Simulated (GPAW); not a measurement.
# Core-hole calculation of the Ag L₃ edge in AgCl (P2_1/m), part 3 of 3

Aim: the near-edge shape at the Ag L₃ edge of AgCl (P2_1/m), and what the core hole does to it.

GPAW 26.7.0; X-ray absorption from dipole matrix elements to empty bands, plane-wave PAW LDA.

So far. Step 3 (Spectrum without a core hole, Ag atom 1): Main maxima below 30 eV (height): 3.2 eV (0.48), 7.8 eV (1.18), 16.2 eV (1.71), 21.6 eV (1.68) and 28.6 eV (1.77). At an L edge the dipole rule selects empty d and s states; the absorber's d shell is nominally full, so the onset shows only d character mixed into the empty bands. Step 5 (Spectrum with FCH, Ag atom 1): Main maxima below 30 eV (height): 2.2 eV (0.31), 7.8 eV (1.03), 16.0 eV (1.97), 22.6 eV (1.80) and 28.4 eV (1.80). 

**8. Spectrum with FCH, Ag atom 1**

A smaller cell brings the holes closer; here they are 3.9 Å apart.

Changed against the first core-hole run: supercell atoms from 16 to 4; the field's mesh follows (2×2×2 to 4×3×3).

xas.py

```python
import numpy as np
from ase import Atoms
from ase.parallel import parprint, paropen
from gpaw import GPAW, PW, FermiDirac, Mixer, MixerDif, setup_paths
from gpaw.test import gen
setup_paths.insert(0, '.')
gen('Ag', name='fch2p', xcname='LDA', corehole=(2, 1, 1), write_xml=True)
from gpaw.mpi import world
world.barrier()

atoms = Atoms('Ag2Cl2',
    cell=[[3.926879, 0, 0],
     [0, 4.003047, 0],
     [-0.549155, 0, 5.572425]],
    scaled_positions=[[0.815981, 0.75, 0.781919],
     [0.184019, 0.25, 0.218081],
     [0.292342, 0.25, 0.737436],
     [0.707658, 0.75, 0.262564]],
    pbc=True)
atoms.calc = calc = GPAW(legacy_gpaw=True, mode=PW(430), xc='LDA', setups={0: 'fch2p'},
    kpts={'size': (4, 3, 3), 'gamma': True}, occupations=FermiDirac(0.02),
    charge=0, mixer=Mixer(0.1, 5, 50), maxiter=150,
    convergence={'density': 0.0001}, txt='scf.txt')
energy = atoms.get_potential_energy() + calc.get_reference_energy()
ef = calc.get_fermi_level()
out = dict(energy=energy, fermi=ef, forces=atoms.get_forces().tolist())
parprint(f'all-electron energy {energy:.4f} eV, Fermi level {ef:.4f} eV')
ev = np.array([[calc.get_eigenvalues(k, s) for k in range(len(calc.get_ibz_k_points()))] for s in range(calc.get_number_of_spins())])
out['homo'], out['lumo'], out['counts'] = ev[ev < ef].max(), ev[ev > ef].min(), sorted(set((ev < ef).sum((0, 2)).tolist()))
out['filled'] = (ev[:, 0] < ef).sum(1).tolist()

from ase.units import Ha
from gpaw.xas import dipole_matrix_elements
nb = int(calc.get_number_of_electrons() / 2) + 55
top, nb = nb, nb + 8 + nb // 12
nscf = calc.fixed_density(kpts={'size': (4, 4, 3), 'gamma': True}, nbands=nb,
    convergence={'bands': top, 'eigenstates': 1e-5}, maxiter=60, txt='nscf.txt')
cell = atoms.cell.array
ops = [cell.T @ U.T @ np.linalg.inv(cell.T) for U in nscf.wfs.kd.symmetry.op_scc]
filled = [24]  # bands filled in the ground state, by spin
E = np.arange(-6, 34, 0.1)
fwhm = np.interp(E, [4, 25], [2.4, 3.5])
Y, X, zero, highest = 0, 0, 1e9, 1e9
for spin in range(nscf.get_number_of_spins()):
    wfs = nscf.wfs
    A = dipole_matrix_elements(wfs.setups[0])
    eps = np.zeros((wfs.kd.nibzkpts, nb))
    d = np.zeros((3, A.shape[1], wfs.kd.nibzkpts, nb), complex)
    for kpt in wfs.kpt_u:
        if kpt.s == spin and 0 in kpt.P_ani:
            eps[kpt.k] = kpt.eps_n * Ha
            d[:, :, kpt.k] = (kpt.weight * wfs.nspins / 2) ** 0.5 * np.inner(A, kpt.P_ani[0])
    world.sum(eps)
    world.sum(d)
    T = np.einsum('amkn,bmkn->abkn', d, d.conj()).real
    T = sum(np.einsum('ai,ijkn,bj->abkn', R, T, R) for R in ops) / len(ops)
    empty = np.ones_like(eps, bool) & (np.arange(nb) >= filled[spin])
    zero, highest = min(zero, eps[empty].min()), min(highest, eps[:, top - 1].min())
    lines = [(eps, T, empty)] if spin == 0 else lines + [(eps, T, empty)]
for eps, T, empty in lines:
    f = np.einsum('aakn->akn', T).reshape(3, -1)
    x = eps.ravel() - zero
    w = np.interp(x, E, fwhm) / 2.35482
    g = np.exp(-0.5 * ((E[:, None] - x) / w) ** 2) / (w * (2 * np.pi) ** 0.5)
    Y = Y + (f * empty.ravel()) @ g.T
    X = X + (f * ~empty.ravel()) @ g.T
out.update(E=E.round(2).tolist(), xas=Y.tolist(), xes=X.tolist(), zero=zero, valid=highest - zero, nk=len(eps), nb=nb)
for i in range(0, len(E), 10):
    parprint(f'{E[i]:7.2f}', *(f'{v:10.3e}' for v in Y[:, i]))
import json
with paropen('out.json', 'w') as f:
    json.dump(out, f)
```

Run with:

```bash
OMP_NUM_THREADS=1 mpirun -n 4 gpaw python xas.py
```

Numbers of over 12 decimals in the logs are rounded to 6 here.

The log of the run:

```text
Input parameters:
  convergence: {density: 0.0001}
  kpts: {gamma: True,
         size: (4, 3, 3)}
  maxiter: 150
  mixer: {backend: pulay,
          beta: 0.1,
          method: separate,
          nmaxold: 5,
          weight: 50}
  mode: {ecut: 430.0,
         name: pw}
  occupations: {fixmagmom: False,
                name: fermi-dirac,
                width: 0.02}
  setups: {0: fch2p}

Initialize ...

[...]
*d    :     0.227354
--------------------------------

Diagonalizing with gridspacing h=0.050

state   all-electron     PAW
-------------------------------
5s:      -0.484124    -0.484379
4p:      -2.742751    -2.743231
4d:      -0.772646    -0.773501
*f:                   -0.020772
-------------------------------
all-electron energy -310589.4918 eV, Fermi level 3.9417 eV
[...]
32.00  3.278e-06  3.320e-06  3.584e-06
  33.00  3.104e-06  3.191e-06  3.446e-06
[key lines of the parts left out:]
Converged after 14 iterations.
Dipole moment: (0.243252, 0.384400, 0.699939) |e|*Ang
Free energy:    -26.077106
Fermi level: 3.94169
```

The job ended after 19 s (4 MPI ranks of Arm Neoverse V2, shared host; peak memory 0.24 GiB; 76 s of CPU time).

These settings depart from the first run's and aren't meant as converged.

The scaled spectrum changes by 8 % r.m.s. Another feature, at 21.8 eV (1.90), becomes the highest below 24 eV; the one at 16.0 eV (1.97) is now at 16.0 eV (1.83).

| E (eV) | first run | this run |
| --- | --- | --- |
| -2.0 | 0.00 | 0.00 |
| -0.5 | 0.04 | 0.02 |
| 1.0 | 0.22 | 0.18 |
| 2.5 | 0.31 | 0.38 |
| 4.0 | 0.24 | 0.28 |
| 5.5 | 0.40 | 0.34 |
| 7.0 | 0.90 | 0.75 |
| 8.5 | 0.98 | 0.97 |
| 10.0 | 0.87 | 0.87 |
| 11.5 | 1.04 | 0.98 |
| 13.0 | 1.20 | 1.26 |
| 14.5 | 1.65 | 1.66 |
| 16.0 | 1.97 | 1.83 |
| 17.5 | 1.69 | 1.77 |
| 19.0 | 1.57 | 1.75 |
| 20.5 | 1.71 | 1.86 |
| 22.0 | 1.79 | 1.90 |
| 23.5 | 1.78 | 1.89 |
| 25.0 | 1.65 | 1.86 |
| 26.5 | 1.66 | 1.88 |
| 28.0 | 1.80 | 1.95 |
| 29.5 | 1.73 | 1.83 |
| 31.0 | 1.56 | 1.66 |

**9. With and without the hole**

Both curves are counted from their own zero, so only the shift of weight within the empty states shows.

| E (eV) | no hole | FCH |
| --- | --- | --- |
| -2.0 | 0.00 | 0.00 |
| -1.0 | 0.00 | 0.02 |
| 0.0 | 0.03 | 0.08 |
| 1.0 | 0.12 | 0.22 |
| 2.0 | 0.32 | 0.31 |
| 3.0 | 0.47 | 0.28 |
| 4.0 | 0.44 | 0.24 |
| 5.0 | 0.46 | 0.30 |
| 6.0 | 0.73 | 0.55 |
| 7.0 | 1.08 | 0.90 |
| 8.0 | 1.17 | 1.03 |
| 9.0 | 0.99 | 0.90 |
| 10.0 | 0.90 | 0.87 |
| 11.0 | 0.96 | 0.98 |
| 12.0 | 1.03 | 1.08 |
| 13.0 | 1.13 | 1.20 |
| 14.0 | 1.34 | 1.47 |
| 15.0 | 1.58 | 1.82 |
| 16.0 | 1.71 | 1.97 |
| 17.0 | 1.67 | 1.81 |
| 18.0 | 1.55 | 1.60 |
| 19.0 | 1.51 | 1.57 |
| 20.0 | 1.59 | 1.66 |
| 21.0 | 1.67 | 1.75 |
| 22.0 | 1.68 | 1.79 |
| 23.0 | 1.66 | 1.80 |
| 24.0 | 1.65 | 1.74 |
| 25.0 | 1.63 | 1.65 |
| 26.0 | 1.64 | 1.63 |
| 27.0 | 1.70 | 1.71 |
| 28.0 | 1.76 | 1.80 |
| 29.0 | 1.76 | 1.78 |
| 30.0 | 1.70 | 1.67 |
| 31.0 | 1.62 | 1.56 |
| 32.0 | 1.54 | 1.47 |

With each curve scaled to its own mean, the area from −2 to 6 eV with the hole is 1.7 against 2.2, and the centre of weight from −1 to 20 eV moves by +0.5 eV (first and strongest maxima below 20 eV: 3.2 eV (0.48), 7.8 eV (1.18) and 16.2 eV (1.71) without the hole, 2.2 eV (0.31), 7.8 eV (1.03) and 16.0 eV (1.97) with it): the weight at the onset falls.

**10. Runs not followed above**

These runs aren't followed: redraws of a spectrum that repeat one shown, runs with a planted fault or a state judged unsound, or a program's part that gave no sound spectrum.

| program | step | status | elapsed |
| --- | --- | --- | --- |
| GPAW | spectrum with FCH | converged | 3.6 min |

**11. What came out**

| Item | Value |
| --- | --- |
| absorber and edge | Ag L₃, atom 1 of the ground-state input (counted from 1) |
| surroundings | 3 Cl at 2.77 Å, 2 Cl at 2.86 Å and 1 Cl at 2.90 Å (distorted octahedral, site symmetry m) |
| highest intensity below 24 eV | 16.0 eV above the zero, height 1.97 |

In words: The Ag L₃ edge of atom 1, with 3 Cl at 2.77 Å, 2 Cl at 2.86 Å and 1 Cl at 2.90 Å (distorted octahedral, site symmetry m), has its highest intensity of the first 24 eV at 16.0 eV above the zero, 2.0 times the mean level of the first 20 eV (Gaussian full width 2.4 eV up to 4 eV, rising linearly to 3.5 eV at 25 eV). With each curve scaled to its own mean, the area from −2 to 6 eV with the hole is 1.7 against 2.2, and the centre of weight from −1 to 20 eV moves by +0.5 eV (first and strongest maxima below 20 eV: 3.2 eV (0.48), 7.8 eV (1.18) and 16.2 eV (1.71) without the hole, 2.2 eV (0.31), 7.8 eV (1.03) and 16.0 eV (1.97) with it): the weight at the onset falls. A cell with holes 3.9 Å apart changes the curve by 8 % r.m.s. (8 % after the best shift). Only the L₃ part is meant: spin–orbit coupling of the core level isn't computed and the L₂ copy isn't added. The script folds with a Gaussian, whereas the core hole's own line is a Lorentzian, so the onset is too steep and the first peak too high. The mesh is coarse (0.48 Å⁻¹ between points), so small maxima may be mesh ripples. Lifetime broadening is put in by hand, and intensities beyond about 20 eV depend on it and on the partial waves. The structure is a computed Materials Project entry and may be a hypothetical form.

[Banner, clock and machine lines of the logs are left out without a mark of their own.]

[Logs are printed without paths, hosts, clocks, repeated set-up lines and the standing remarks that a program may print on its own settings, such as how far it seeks lower states.]

[Hosts, paths, dates, database ids (printed as entryN), source tags and the programs' standing remarks are cut or masked in the printed files.]

[Lists of maxima count a maximum above −3 eV only where it reaches 4 % of the highest in the window and stands out from its surroundings by 2 % of it (1.5 % where it reaches 55 %); shoulders and weaker maxima are passed over, and of the rest the first, up to two pre-edge ones and the few strongest are named.]
